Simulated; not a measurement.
# The (100) face of fcc Ag (6-atom slab): surface electronic structure

Aim: the bands that angle-resolved photoemission would see on the (100) face of fcc Ag (6-atom slab), and the vacuum level. Spin–orbit coupling is left out of the bands unless a step names it.

From the literature, measured:
- Work function, bare Ag(001) substrate: 4.36 eV (photoemission secondary electron cut-off; sputtered and annealed single crystal in UHV). “Tunable Energy Level Alignment in the Multilayers of Carboxylic Acids on Silver”, 2022, arxiv:2204.02141.
- Work function, clean Ag(100) surface: 4.38 eV (secondary electron cutoff, synchrotron photoelectron spectroscopy; single crystal cleaned by Ar+ sputtering and annealing in UHV). “Robust Dipolar Layers between Organic Semiconductors and Silver for Energy-Level Alignment”, 2024, pmc:11009919.
- Work function, clean Ag(100): 4.64 eV (photoelectric measurement; bulk Ag crystal face, literature value; Literature value quoted for comparison with 3D Ag islands). Quoted in “Spatial inhomogeneity and temporal dynamics of a 2D electron gas in interaction with a 2D adatom gas”, 2017, pmc:5587567.

Main program and level: unnamed code; DFT, PBEsol, plane-wave PAW, scalar-relativistic; PAW set soft_1.

### 1. Starting point

The cell holds 6 atoms: 6 Ag. Cell: a = 2.889 Å, b = 4.085 Å, c = 23.214 Å, α = 90.0°, β = 90.0°, γ = 135.0°. It derives from Ag. How the cell was made: stoichiometric; both faces alike. Regions: L1, 1 atom (1 Ag); L2, 1 atom (1 Ag); L3, 1 atom (1 Ag); mid, 1 atom (1 Ag); rest, 2 atoms (2 Ag). Vacuum lies along c.

### 2. Relaxation

The cut or typed positions aren't at rest, and spectra shift with geometry, so the relaxation comes first. 2 atoms are held to stand for the bulk.

Input file input.yaml:

```yaml
crystal:
  lattice:
    - [2.8888847545, 0.0, 0.0]
    - [-2.8888847545, 2.8888847545, 0.0]
    - [0.0, 0.0, 23.21375]
  atoms:
    - { symbol: Ag, position: [1.0, 1.0, 0.719993538] }
    - { symbol: Ag, position: [1.0, 0.5, 0.631996123] }
    - { symbol: Ag, position: [1.0, 1.0, 0.543998708] }
    - { symbol: Ag, position: [1.0, 0.5, 0.456001292] }
    - { symbol: Ag, position: [1.0, 1.0, 0.368003877] }
    - { symbol: Ag, position: [1.0, 0.5, 0.280006462] }
kpoints:
  mp_grid: { grid: [14, 14, 1] }
scf:
  occupations: { method: fermi_dirac, width: 0.05 }
  n_extra_bands: 8
hamiltonian:
  xc: pbesol
  pseudopotentials: { kind: paw, paw: { folder: soft_1 }, xc_functional: pbe }
output:
  forces: true
  write_potential: true
  volumetric_format: []
relax:
  f_tol: 0.03
  max_steps: 45
  constraints: [{ sites: [2, 3] }]
```

Launch:

```sh
$ dft run input.yaml --threads 8 --pin off --max-ram 22528MiB --backend cpu --events-out ev --progress --plain --runs-dir out
```

Numbers of over 12 decimals in the logs are rounded to 6 here.

The log of the run:

```text
scf.n_extra_bands = 8 over 57 filled bands (N_el = 114.0): the run solves 65 bands
Engine: dft, x86_64-unknown-linux-gnu
Pseudopotentials: kind: paw
Pseudopotential: Ag, paw, valence charge 19, recommended cutoff 420 eV (normal), soft_1/Ag.paw
Functional definition: PBEsol
  exchange = pbesol_x
  correlation = pbesol_c
Crystal: 6 atoms, lattice volume = 193.734 Å³
Basis set: ecut = 420 eV, 3769 PW (Γ), exchange–correlation on 40×60×320 points (8 copies of the dense FFT grid, shifted against one another)
Bands: 65, of which v1, the nominal top of the filled ones, is band 57 counted from 1 (56 counted from 0)
Symmetry: 16 space group operations
Space group: P4/nmm (ITA 129), of the structure as read, at distance tolerance 5.8e-5 Å
k-points: 36 of 196
Non-local potential: Ag, projectors of the file, l = 0: 3, l = 1: 2, l = 2: 2, l = 3: 1
PAW form: soft (Blöchl's): semilocal exchange-correlation on the pseudo side does not see the compensation charge
PAW frozen core: Ag, regenerated for the run's functional, and the local potential with it (the file was generated under x = pbe(κ = 0.804, μ = 0.219515), c = pbe(β = 0.066725))
PAW one-centre angular grid: Ag, 590 points (default); XC on 64 Gauss nodes
Initial density: superposition of atomic densities (neutral atoms: chi_scale 0, normalization atom)
Initial wavefunctions: pseudopotential atomic-orbital guess
Functional: x = pbesol(κ = 0.804, μ = 0.123457), c = pbesol(β = 0.046)
SCF iter   1: F=—  HF=-45134.438781 eV  |F-HF|=—  |Δ(HF+E_count)|=         —  Δρ=5.51e-2  dr2=6.64e0  ethr=3.10e-3  ⟨swp⟩=6.8  Hψ=8827  notcnv=0  defer=1
preconditioner: auto → LDOS  [metal: Δε(μ)=0.033 eV  Ē_g=7.813 eV  σ=0.050 eV  W_gap=0.16  n_scr=54 (ndim 8)  ℏωp=21.7 eV  f_vac=0.436  D(μ)=1.42/eV (n_scr^D=8)  β→1.0]
SCF iter   2: F=—  HF=-45136.445650 eV  |F-HF|=—  |Δ(HF+E_count)|=    2.01e0  Δρ=8.42e-2  dr2=1.26e1  ethr=3.10e-3  ⟨swp⟩=3.0  Hψ=6167  notcnv=0  defer=75
SCF iter   3: F=—  HF=-45132.833471 eV  |F-HF|=—  |Δ(HF+E_count)|=    3.61e0  Δρ=2.02e-2  dr2=6.50e-1  ethr=3.10e-3  ⟨swp⟩=2.3  Hψ=4624  notcnv=0  defer=80
SCF iter   4: F=—  HF=-45132.632198 eV  |F-HF|=—  |Δ(HF+E_count)|=   2.01e-1  Δρ=1.12e-3  dr2=2.79e-3  ethr=5.70e-4  ⟨swp⟩=2.9  Hψ=4994  notcnv=0  defer=80
SCF iter   5: F=—  HF=-45132.631110 eV  |F-HF|=—  |Δ(HF+E_count)|=   1.09e-3  Δρ=4.84e-4  dr2=4.53e-4  ethr=2.45e-6  ⟨swp⟩=3.0  Hψ=4368  notcnv=0  defer=81
SCF iter   6: F=—  HF=-45132.631037 eV  |F-HF|=—  |Δ(HF+E_count)|=   7.26e-5  Δρ=1.71e-4  dr2=5.51e-5  ethr=3.97e-7  ⟨swp⟩=2.1  Hψ=3527  notcnv=0  defer=81
SCF iter   7: F=-45132.631031 eV  HF=-45132.631032 eV  |F-HF|=1.28e-6  |Δ(HF+E_count)|=   5.24e-6  Δρ=3.34e-5  dr2=3.56e-6  ethr=1.97e-8  ⟨swp⟩=12.1  Hψ=22280  notcnv=0
SCF 1 converged in 7 iterations: F = -45132.631031 eV  dr2 = 3.56e-6
  greatest PAW one-centre occupation: 1.001 electrons in one spin orbital (limit 2), on the Ag atom at site 3 (counted from 0), in its partial waves of l = 0
relax step   1: F+E_penalty+E_count = -45132.63103074 eV  Δ(F+E_penalty+E_count) = +0.000e0 eV  max|allowed force component| = 2.585e-1 eV/Å  Δτ_max = 0.0000 Å  (7 SCF iters, dr2 threshold 2.25e-5 eV, accepted)
Initial density: handed on by an earlier stage of this run
Initial wavefunctions: those handed on with the density
iter 1 solved again at ethr=6.67e-5 eV; its pass at ethr=3.10e-3 eV (dr2=7.60e-2 eV) is discarded
SCF iter   1: F=—  HF=-45132.679104 eV  |F-HF|=—  |Δ(HF+E_count)|=         —  Δρ=6.49e-3  dr2=8.30e-2  ethr=6.67e-5  ⟨swp⟩=2.0  Hψ=9388  notcnv=0  defer=78
preconditioner: auto → LDOS  [insulator: Δε(μ)=0.221 eV  Ē_g=8.354 eV  σ=0.050 eV  W_gap=0.51  n_scr=54 (ndim 8)  ℏωp=21.7 eV  f_vac=0.450  D(μ)=1.63/eV (n_scr^D=8)  ε∞_Penn≈7.7  β→1.0]
SCF iter   2: F=—  HF=-45132.686071 eV  |F-HF|=—  |Δ(HF+E_count)|=   6.97e-3  Δρ=7.45e-3  dr2=1.47e-1  ethr=6.67e-5  ⟨swp⟩=2.4  Hψ=4424  notcnv=0  defer=78
SCF iter   3: F=—  HF=-45132.650905 eV  |F-HF|=—  |Δ(HF+E_count)|=   3.52e-2  Δρ=1.23e-3  dr2=4.30e-3  ethr=6.67e-5  ⟨swp⟩=2.2  Hψ=4146  notcnv=0  defer=78
SCF iter   4: F=—  HF=-45132.650430 eV  |F-HF|=—  |Δ(HF+E_count)|=   4.75e-4  Δρ=6.20e-4  dr2=6.72e-4  ethr=3.77e-6  ⟨swp⟩=2.2  Hψ=4051  notcnv=0  defer=79
SCF iter   5: F=—  HF=-45132.650202 eV  |F-HF|=—  |Δ(HF+E_count)|=   2.28e-4  Δρ=2.46e-4  dr2=1.22e-4  ethr=5.90e-7  ⟨swp⟩=2.0  Hψ=3191  notcnv=0  defer=82
SCF iter   6: F=—  HF=-45132.650176 eV  |F-HF|=—  |Δ(HF+E_count)|=   2.65e-5  Δρ=7.10e-5  dr2=9.63e-6  ethr=1.07e-7  ⟨swp⟩=2.0  Hψ=3441  notcnv=0  defer=82
SCF iter   7: F=-45132.650174 eV  HF=-45132.650174 eV  |F-HF|=1.70e-7  |Δ(HF+E_count)|=   1.68e-6  Δρ=1.28e-5  dr2=3.24e-7  ethr=3.66e-9  ⟨swp⟩=11.6  Hψ=18912  notcnv=0
SCF 2 converged in 7 iterations: F = -45132.650174 eV  dr2 = 3.24e-7
  Residual-converged pass: ⟨swp⟩=1.0  Hψ=2484  notcnv=0  max |occ|·‖R‖ = 7.0e-9 eV (tolerance 1.0e-8 eV)  dr2=3.24e-7  dr2_onsite=2.70e-8  max |Δocc| = 5.5e-11
relax step   2: F+E_penalty+E_count = -45132.65017405 eV  Δ(F+E_penalty+E_count) = -1.914e-2 eV  max|allowed force component| = 1.414e-1 eV/Å  Δτ_max = 0.1891 Å  (7 SCF iters, dr2 threshold 4.18e-6 eV, accepted)
SCF iter   1: F=—  HF=-45132.662904 eV  |F-HF|=—  |Δ(HF+E_count)|=         —  Δρ=2.30e-3  dr2=1.07e-2  ethr=9.67e-5  ⟨swp⟩=4.9  Hψ=5689  notcnv=0  defer=82
preconditioner: auto → LDOS  [metal: Δε(μ)=0.051 eV  Ē_g=8.327 eV  σ=0.050 eV  W_gap=0.25  n_scr=54 (ndim 8)  ℏωp=21.7 eV  f_vac=0.446  D(μ)=1.64/eV (n_scr^D=8)  β→1.0]
SCF iter   2: F=—  HF=-45132.662560 eV  |F-HF|=—  |Δ(HF+E_count)|=   3.44e-4  Δρ=2.18e-3  dr2=1.65e-2  ethr=9.41e-6  ⟨swp⟩=2.8  Hψ=5258  notcnv=0  defer=83
SCF iter   3: F=—  HF=-45132.659199 eV  |F-HF|=—  |Δ(HF+E_count)|=   3.36e-3  Δρ=6.53e-4  dr2=9.48e-4  ethr=9.41e-6  ⟨swp⟩=2.0  Hψ=3798  notcnv=0  defer=83
SCF iter   4: F=—  HF=-45132.658960 eV  |F-HF|=—  |Δ(HF+E_count)|=   2.39e-4  Δρ=3.57e-4  dr2=2.29e-4  ethr=8.31e-7  ⟨swp⟩=2.3  Hψ=3988  notcnv=0  defer=83
SCF iter   5: F=—  HF=-45132.658908 eV  |F-HF|=—  |Δ(HF+E_count)|=   5.12e-5  Δρ=1.23e-4  dr2=3.08e-5  ethr=2.01e-7  ⟨swp⟩=2.0  Hψ=3244  notcnv=0  defer=83
SCF iter   6: F=—  HF=-45132.658900 eV  |F-HF|=—  |Δ(HF+E_count)|=   7.90e-6  Δρ=3.56e-5  dr2=2.35e-6  ethr=2.70e-8  ⟨swp⟩=2.0  Hψ=3421  notcnv=0  defer=83
SCF iter   7: F=-45132.658900 eV  HF=-45132.658900 eV  |F-HF|=5.22e-8  |Δ(HF+E_count)|=   5.30e-7  Δρ=5.97e-6  dr2=8.15e-8  ethr=1.10e-9  ⟨swp⟩=11.0  Hψ=18005  notcnv=0
SCF 3 converged in 7 iterations: F = -45132.658900 eV  dr2 = 8.15e-8
relax step   3: F+E_penalty+E_count = -45132.65889990 eV  Δ(F+E_penalty+E_count) = -8.726e-3 eV  max|allowed force component| = 3.876e-3 eV/Å  Δτ_max = 0.0672 Å  (7 SCF iters, dr2 threshold 1.25e-6 eV, accepted)
iter 1 solved again at ethr=7.14e-11 eV; its pass at ethr=3.10e-3 eV (dr2=8.14e-8 eV) is discarded
SCF iter   1: F=—  HF=-45132.658901 eV  |F-HF|=—  |Δ(HF+E_count)|=         —  Δρ=5.97e-6  dr2=8.18e-8  ethr=7.14e-11  ⟨swp⟩=1.0  Hψ=5801  notcnv=0  defer=81
preconditioner: auto → LDOS  [metal: Δε(μ)=0.050 eV  Ē_g=8.320 eV  σ=0.050 eV  W_gap=0.24  n_scr=54 (ndim 8)  ℏωp=21.7 eV  f_vac=0.445  D(μ)=1.63/eV (n_scr^D=8)  β→1.0]
SCF iter   2: F=—  HF=-45132.658900 eV  |F-HF|=—  |Δ(HF+E_count)|=   1.26e-6  Δρ=9.67e-6  dr2=1.70e-7  ethr=7.14e-11  ⟨swp⟩=10.5  Hψ=17096  notcnv=0
SCF iter   3: F=-45132.658900 eV  HF=-45132.658900 eV  |F-HF|=2.84e-9  |Δ(HF+E_count)|=   4.21e-8  Δρ=1.22e-6  dr2=3.51e-9  ethr=7.14e-11  ⟨swp⟩=7.9  Hψ=16641  notcnv=0
SCF 4 converged in 3 iterations: F = -45132.658900 eV  dr2 = 3.51e-9
relax step   4: F+E_penalty+E_count = -45132.65889994 eV  Δ(F+E_penalty+E_count) = -4.404e-8 eV  max|allowed force component| = 3.869e-3 eV/Å  Δτ_max = 0.0000 Å  (3 SCF iters, accepted)
NSCF: frozen V_eff on 36 k-points
the band table was solved once a step of the walk had ended and its energy, with any forces and stress, was formed, with the checks that follow a solve (10767 applications of the Hamiltonian). They found nothing against the state; the energy, forces and stress were not computed again (output.eigenvalues in the input reference)
WARN: The output density's exchange-correlation potential varies sharply where the density is thin. Do not read a vacuum level from v_tot or v_xc, or from such a field of the output density. On a cell that repeats whose density bears no net charge and no dipole along the vacuum's axis use v_es (v_loc + v_h of the components); under efield.dipole_correction with no amplitude use v_es + v_field, which holds any externa [...]
SCF converged after 3 iterations
Free energy (F): -45132.658900 eV
Harris-Foulkes:  -45132.658900 eV  (|F-HF|=2.84e-9)
Internal energy: -45132.645211 eV  (E = F + TS)
E sigma→0 (E₀):  -45132.652056 eV
Entropy (-TS):   -0.013689 eV (-2.281 meV/atom)
Fermi energy:    7.009325 eV
--- Per-component energies (eV) ---
  E_band       = -2576.016520
  E_kinetic    = 2805.375039
  E_local      = -142131.838969  (includes V_loc(G=0)·N_el)
  E_nonlocal   = 208.259540
  E_hartree    = 70372.910634
  E_xc         = -946.326241
  E_vxc        = -1202.547245  (∫ρ·V_xc dr)
  E_paw        = -23328.081532  (= ΣΔE_a)
  E_vpaw       = -3001.101096  (= ΣTr[D̂ρ^β])
  E_aug_tail   = 0.002122  (compensation charges beyond the density's cutoff)
  E_ewald      = 47885.117756
  E_core_change = 1.936441  (= ΣΔE_core)
  E_smearing   = -0.013689  (= −TS)
  E_closure    = 0.000000  (closes the sum)
  Σ components = -45132.658900   (vs F -45132.658900, Δ=0.00e0)
--- Forces (eV/Å), atoms counted from 1 ---
  atom   1  Ag     0.00000000    -0.00000000    -0.00142006
  atom   2  Ag    -0.00000000    -0.00000000     0.00386935
  atom   3  Ag    -0.00000000    -0.00000000    -0.13591130
  atom   4  Ag    -0.00000000    -0.00000000     0.13591130
  atom   5  Ag    -0.00000000    -0.00000000    -0.00386935
  atom   6  Ag     0.00000000    -0.00000000     0.00142006
  max |Σ_I F_I| component: 3.69e-18 eV/Å
--- Band table (eV; the first three rows and the last of 36) ---
  k-point 0: bands = [... 53 lower, 3.9908, 4.0255, 4.0712, 4.2228, 4.2228, 5.7047, 7.5232, 8.5218, ... 4 higher]
  k-point 1: bands = [... 53 lower, 4.0049, 4.0495, 4.0655, 4.2292, 4.3100, 5.9135, 7.7047, 8.7529, ... 4 higher]
  k-point 2: bands = [... 53 lower, 3.9127, 3.9535, 4.1308, 4.2141, 4.7369, 6.4011, 8.1890, 9.3652, ... 4 higher]
  k-point 35: bands = [... 53 lower, 4.4833, 8.9013, 8.9013, 10.1066, 10.1066, 11.8188, 11.8188, 13.6277, ... 4 higher]
--- Relaxed structure (4 steps of the walk, 4 accepted, 0 SCFs on fresh bases) ---
  F+E_penalty+E_count = -45132.65889994 eV   max|allowed force component| = 3.869e-3 eV/Å
  atoms:
    - { symbol: Ag, position: [1.0, 1.0, 0.714744] }
    - { symbol: Ag, position: [1.0, 0.5, 0.630218] }
    - { symbol: Ag, position: [1.0, 1.0, 0.543999] }
    - { symbol: Ag, position: [1.0, 0.5, 0.456001] }
    - { symbol: Ag, position: [1.0, 1.0, 0.369782] }
    - { symbol: Ag, position: [1.0, 0.5, 0.285256] }
```

Elapsed: 8.9 s, on 8 threads of Intel Xeon at 2.60GHz (Ice Lake), shared host; peak memory 1 GiB; 65 s of CPU time.

Relaxation path:

```csv
step,energy less that of the first step (eV),largest force component (eV/Å)
1,0.0000,0.2585
2,-0.0191,0.1414
3,-0.0279,0.0039
4,-0.0279,0.0039
```

Forces are held to the 16 operations that the run works with; a distortion that breaks them can't arise in this run.

The atoms that moved most (Å):

```csv
atom,dx,dy,dz,length
Ag6,0.000,0.000,0.122,0.122
Ag1,0.000,0.000,-0.122,0.122
Ag5,0.000,0.000,0.041,0.041
Ag2,0.000,0.000,-0.041,0.041
```

The relaxed structure:

```cif
data_structure
_symmetry_space_group_name_H-M 'P 1'
_symmetry_Int_Tables_number 1
_cell_length_a 2.8889
_cell_length_b 4.0855
_cell_length_c 23.2138
_cell_angle_alpha 90.000
_cell_angle_beta 90.000
_cell_angle_gamma 135.000
_cell_volume 193.73
loop_
_atom_site_label
_atom_site_type_symbol
_atom_site_fract_x
_atom_site_fract_y
_atom_site_fract_z
_atom_site_occupancy
Ag1 Ag 0.00000 0.00000 0.71474 1
Ag2 Ag 0.00000 0.50000 0.63022 1
Ag3 Ag 0.00000 0.00000 0.54400 1
Ag4 Ag 0.00000 0.50000 0.45600 1
Ag5 Ag 0.00000 0.00000 0.36978 1
Ag6 Ag 0.00000 0.50000 0.28526 1
```

Numbers from this step:

```yaml
free_energy: -45132.6589 eV
energy_at_zero_smearing: -45132.6521 eV
smearing_term_ts: 0.01369 eV
fermi_energy: 7.009 eV
symmetry_operations: 16
work_function_upper_face: 4.341 eV
work_function_lower_face: 4.341 eV
```

The relaxation ends 4.6 meV an atom lower, with a largest force component of 0.0039 eV/Å on the free atoms.

### 3. Layer-resolved bands, DOS and potential

This is the main run. States are solved along the surface zone's path and weighed by where they lie along the normal, since photoemission sees the top layers.

Input file input.yaml:

```yaml
crystal:
  lattice:
    - [2.8888847545, 0.0, 0.0]
    - [-2.8888847545, 2.8888847545, 0.0]
    - [0.0, 0.0, 23.21375]
  atoms:
    - { symbol: Ag, position: [1.0, 1.0, 0.7147440282] }
    - { symbol: Ag, position: [1.0, 0.5, 0.630217913] }
    - { symbol: Ag, position: [1.0, 1.0, 0.543998708] }
    - { symbol: Ag, position: [1.0, 0.5, 0.456001292] }
    - { symbol: Ag, position: [1.0, 1.0, 0.369782087] }
    - { symbol: Ag, position: [1.0, 0.5, 0.2852559718] }
kpoints:
  mp_grid: { grid: [18, 18, 1] }
scf:
  occupations: { method: fermi_dirac, width: 0.05 }
  n_extra_bands: 8
hamiltonian:
  xc: pbesol
  pseudopotentials: { kind: paw, paw: { folder: soft_1 }, xc_functional: pbe }
output:
  forces: true
  write_potential: true
  volumetric_format: []
  dos:
    projected: true
    de: 0.05
    e_range: [-30, 12]
    method: { smearing: { sigma: 0.15, scheme: gaussian } }
  eigenstates:
    kpoints:
      - [0.5, 0.0, 0.0]
      - [0.45833333, 0.0, 0.0]
      - [0.41666667, 0.0, 0.0]
      - [0.375, 0.0, 0.0]
      - [0.33333333, 0.0, 0.0]
      - [0.29166667, 0.0, 0.0]
      # [... 29 more points ...]
      - [0.05555556, 0.05555556, 0.0]
      - [0.02777778, 0.02777778, 0.0]
    e_range: [-8.0, 4.0]
    unfold:
      supercell_matrix: [[1, 0, 0], [0, 1, 0], [0, 0, 1]]
      layers:
        axis: 3
        edges: [0.112945, 0.412892, 0.412992, 0.587008, 0.587108, 0.887055]
```

The log of the run:

```text
[...]
Crystal: 6 atoms, lattice volume = 193.734 Å³
Basis set: ecut = 420 eV, 3769 PW (Γ), exchange–correlation on 40×60×320 points (8 copies of the dense FFT grid, shifted against one another)
Bands: 65, of which v1, the nominal top of the filled ones, is band 57 counted from 1 (56 counted from 0)
Symmetry: 16 space group operations
[...]
k-points: 55 of 324
[...]
SCF iter   1: F=—  HF=-45134.503553 eV  |F-HF|=—  |Δ(HF+E_count)|=         —  Δρ=5.56e-2  dr2=6.67e0  ethr=3.10e-3  ⟨swp⟩=6.9  Hψ=13639  notcnv=0  defer=2
[...]
SCF iter   9: F=-45132.662535 eV  HF=-45132.662535 eV  |F-HF|=2.01e-8  |Δ(HF+E_count)|=   1.99e-7  Δρ=4.51e-6  dr2=4.16e-8  ethr=8.77e-11  ⟨swp⟩=17.6  Hψ=28889  notcnv=0
SCF 1 converged in 9 iterations: F = -45132.662535 eV  dr2 = 4.16e-8
[...]
NSCF: frozen V_eff on 37 k-points
[...]
SCF converged after 9 iterations
Free energy (F): -45132.662535 eV
[...]
Internal energy: -45132.647816 eV  (E = F + TS)
E sigma→0 (E₀):  -45132.655176 eV
Entropy (-TS):   -0.014719 eV (-2.453 meV/atom)
Fermi energy:    6.963576 eV
[...]
--- Forces (eV/Å), atoms counted from 1 ---
  atom   1  Ag     0.00000000     0.00000000     0.00224208
  atom   2  Ag     0.00000000    -0.00000000     0.01581540
  atom   3  Ag    -0.00000000     0.00000000    -0.13558776
  atom   4  Ag     0.00000000     0.00000000     0.13558776
  atom   5  Ag     0.00000000    -0.00000000    -0.01581540
  atom   6  Ag     0.00000000    -0.00000000    -0.00224208
  max |Σ_I F_I| component: 4.77e-18 eV/Å
--- Band table (eV; the first three rows and the last of 55) ---
  k-point 0: bands = [... 53 lower, 3.9896, 4.0306, 4.0715, 4.2193, 4.2193, 5.7029, 7.5260, 8.5210, ... 4 higher]
  k-point 1: bands = [... 53 lower, 4.0095, 4.0571, 4.1094, 4.2249, 4.2272, 5.8338, 7.6372, 8.6627, ... 4 higher]
  k-point 2: bands = [... 53 lower, 3.9548, 3.9655, 4.1021, 4.2231, 4.5354, 6.1602, 7.9461, 9.0546, ... 4 higher]
  k-point 54: bands = [... 53 lower, 4.4914, 8.8952, 8.8952, 10.1068, 10.1068, 11.8174, 11.8174, 13.6261, ... 4 higher]
```

Run time: 6.6 s. Hardware: 8 threads; peak memory 1.2 GiB.

In the SCF lines HF is the Harris–Foulkes energy and dr2 the Hartree energy of the density residual, in eV; the loop may stop once dr2 is under the threshold and the program's other checks hold. Hψ counts applications of the Hamiltonian.

This step gave:

```
free energy                                    : -45132.6625 eV
energy at zero smearing                        : -45132.6552 eV
smearing term TS                               : 0.01472 eV
Fermi energy                                   : 6.964 eV
zero of energy                                 : Fermi level
share of occupied states in no projected shell : 0.0107 of the occupied states in the window
DOS at the Fermi level                         : 1.708 states/eV/cell
work function, upper face                      : 4.390 eV
work function, lower face                      : 4.390 eV
```

A(k,E), total over k along the path and E. Zero: Fermi level.

Values in eV⁻¹, 12 rows by 16 columns, each cell a mean:
```
 0.8  0.6  0.5  0.9  0.9  0.6  0.8  0.8  1.1  0.8  1.7  0.5  0.8  0.9  0.6  0.8
 0.5  0.9  0.7  0.5  0.8  0.5  1.3  1.9  0.6  1.0  1.2  0.8  0.5  0.8  0.5  1.3
 0.1  0.8  0.6  0.6  0.4  0.5  2.3  3.0  0.9  1.0  0.9  0.5  0.7  0.4  0.5  2.3
 0.2  0.8  1.0  0.8  1.1  0.8  1.0  1.8  1.3  0.9  0.8  1.0  0.8  1.1  0.8  1.0
 0.6  1.1  0.9  0.9  0.6  0.9  1.4  0.5  1.4  0.8  0.8  0.9  0.9  0.6  0.9  1.4
 9.6  3.9  3.5  5.4  6.4  4.8  4.8  4.1  3.7  4.2  4.5  4.0  5.4  6.4  4.8  4.8
 8.6 11.9  8.8 10.4 10.6  9.0  7.8  7.8  8.6 11.1  7.3  8.5 10.4 10.6  9.0  7.8
 3.0  5.1 10.6  8.6  7.5 11.6  8.9  8.4  8.7  5.8  9.7 11.0  8.7  7.5 11.6  8.9
 3.7  7.2  9.2  6.1  6.1  6.6  9.5 10.2  7.6  6.1  6.7  8.2  6.2  6.1  6.6  9.5
 7.6  8.4  6.4  6.4  5.8  5.8  4.4  4.3  7.8  8.9  8.1  6.7  6.4  5.8  5.8  4.4
 3.8  0.9  1.2  2.9  3.4  2.6  2.5  2.2  0.6  0.8  0.7  1.3  2.9  3.4  2.6  2.5
 0.3  0.2  0.2  1.5  1.7  0.5  0.2  0.2  0.2  0.2  0.2  0.2  1.4  1.7  0.5  0.2
```
Columns: k along the path (Å⁻¹) from 0 to 6.14 (not evenly spaced); rows upwards: E (eV) from -7.7 to 1.61.

(Part 1 of 3 ends here.)

[Logs are printed without paths, hosts, clocks, repeated set-up lines and the standing remarks that a program may print on its own settings, such as how far it seeks lower states.]

[Hosts, paths, dates, database ids (printed as entryN), source tags and the programs' standing remarks are cut or masked in the printed files.]

[Maps of the electrostatic potential energy from the program leave out the sawtooth potential of an applied field or a dipole correction, so their vacuum need not be flat; work functions include it.]
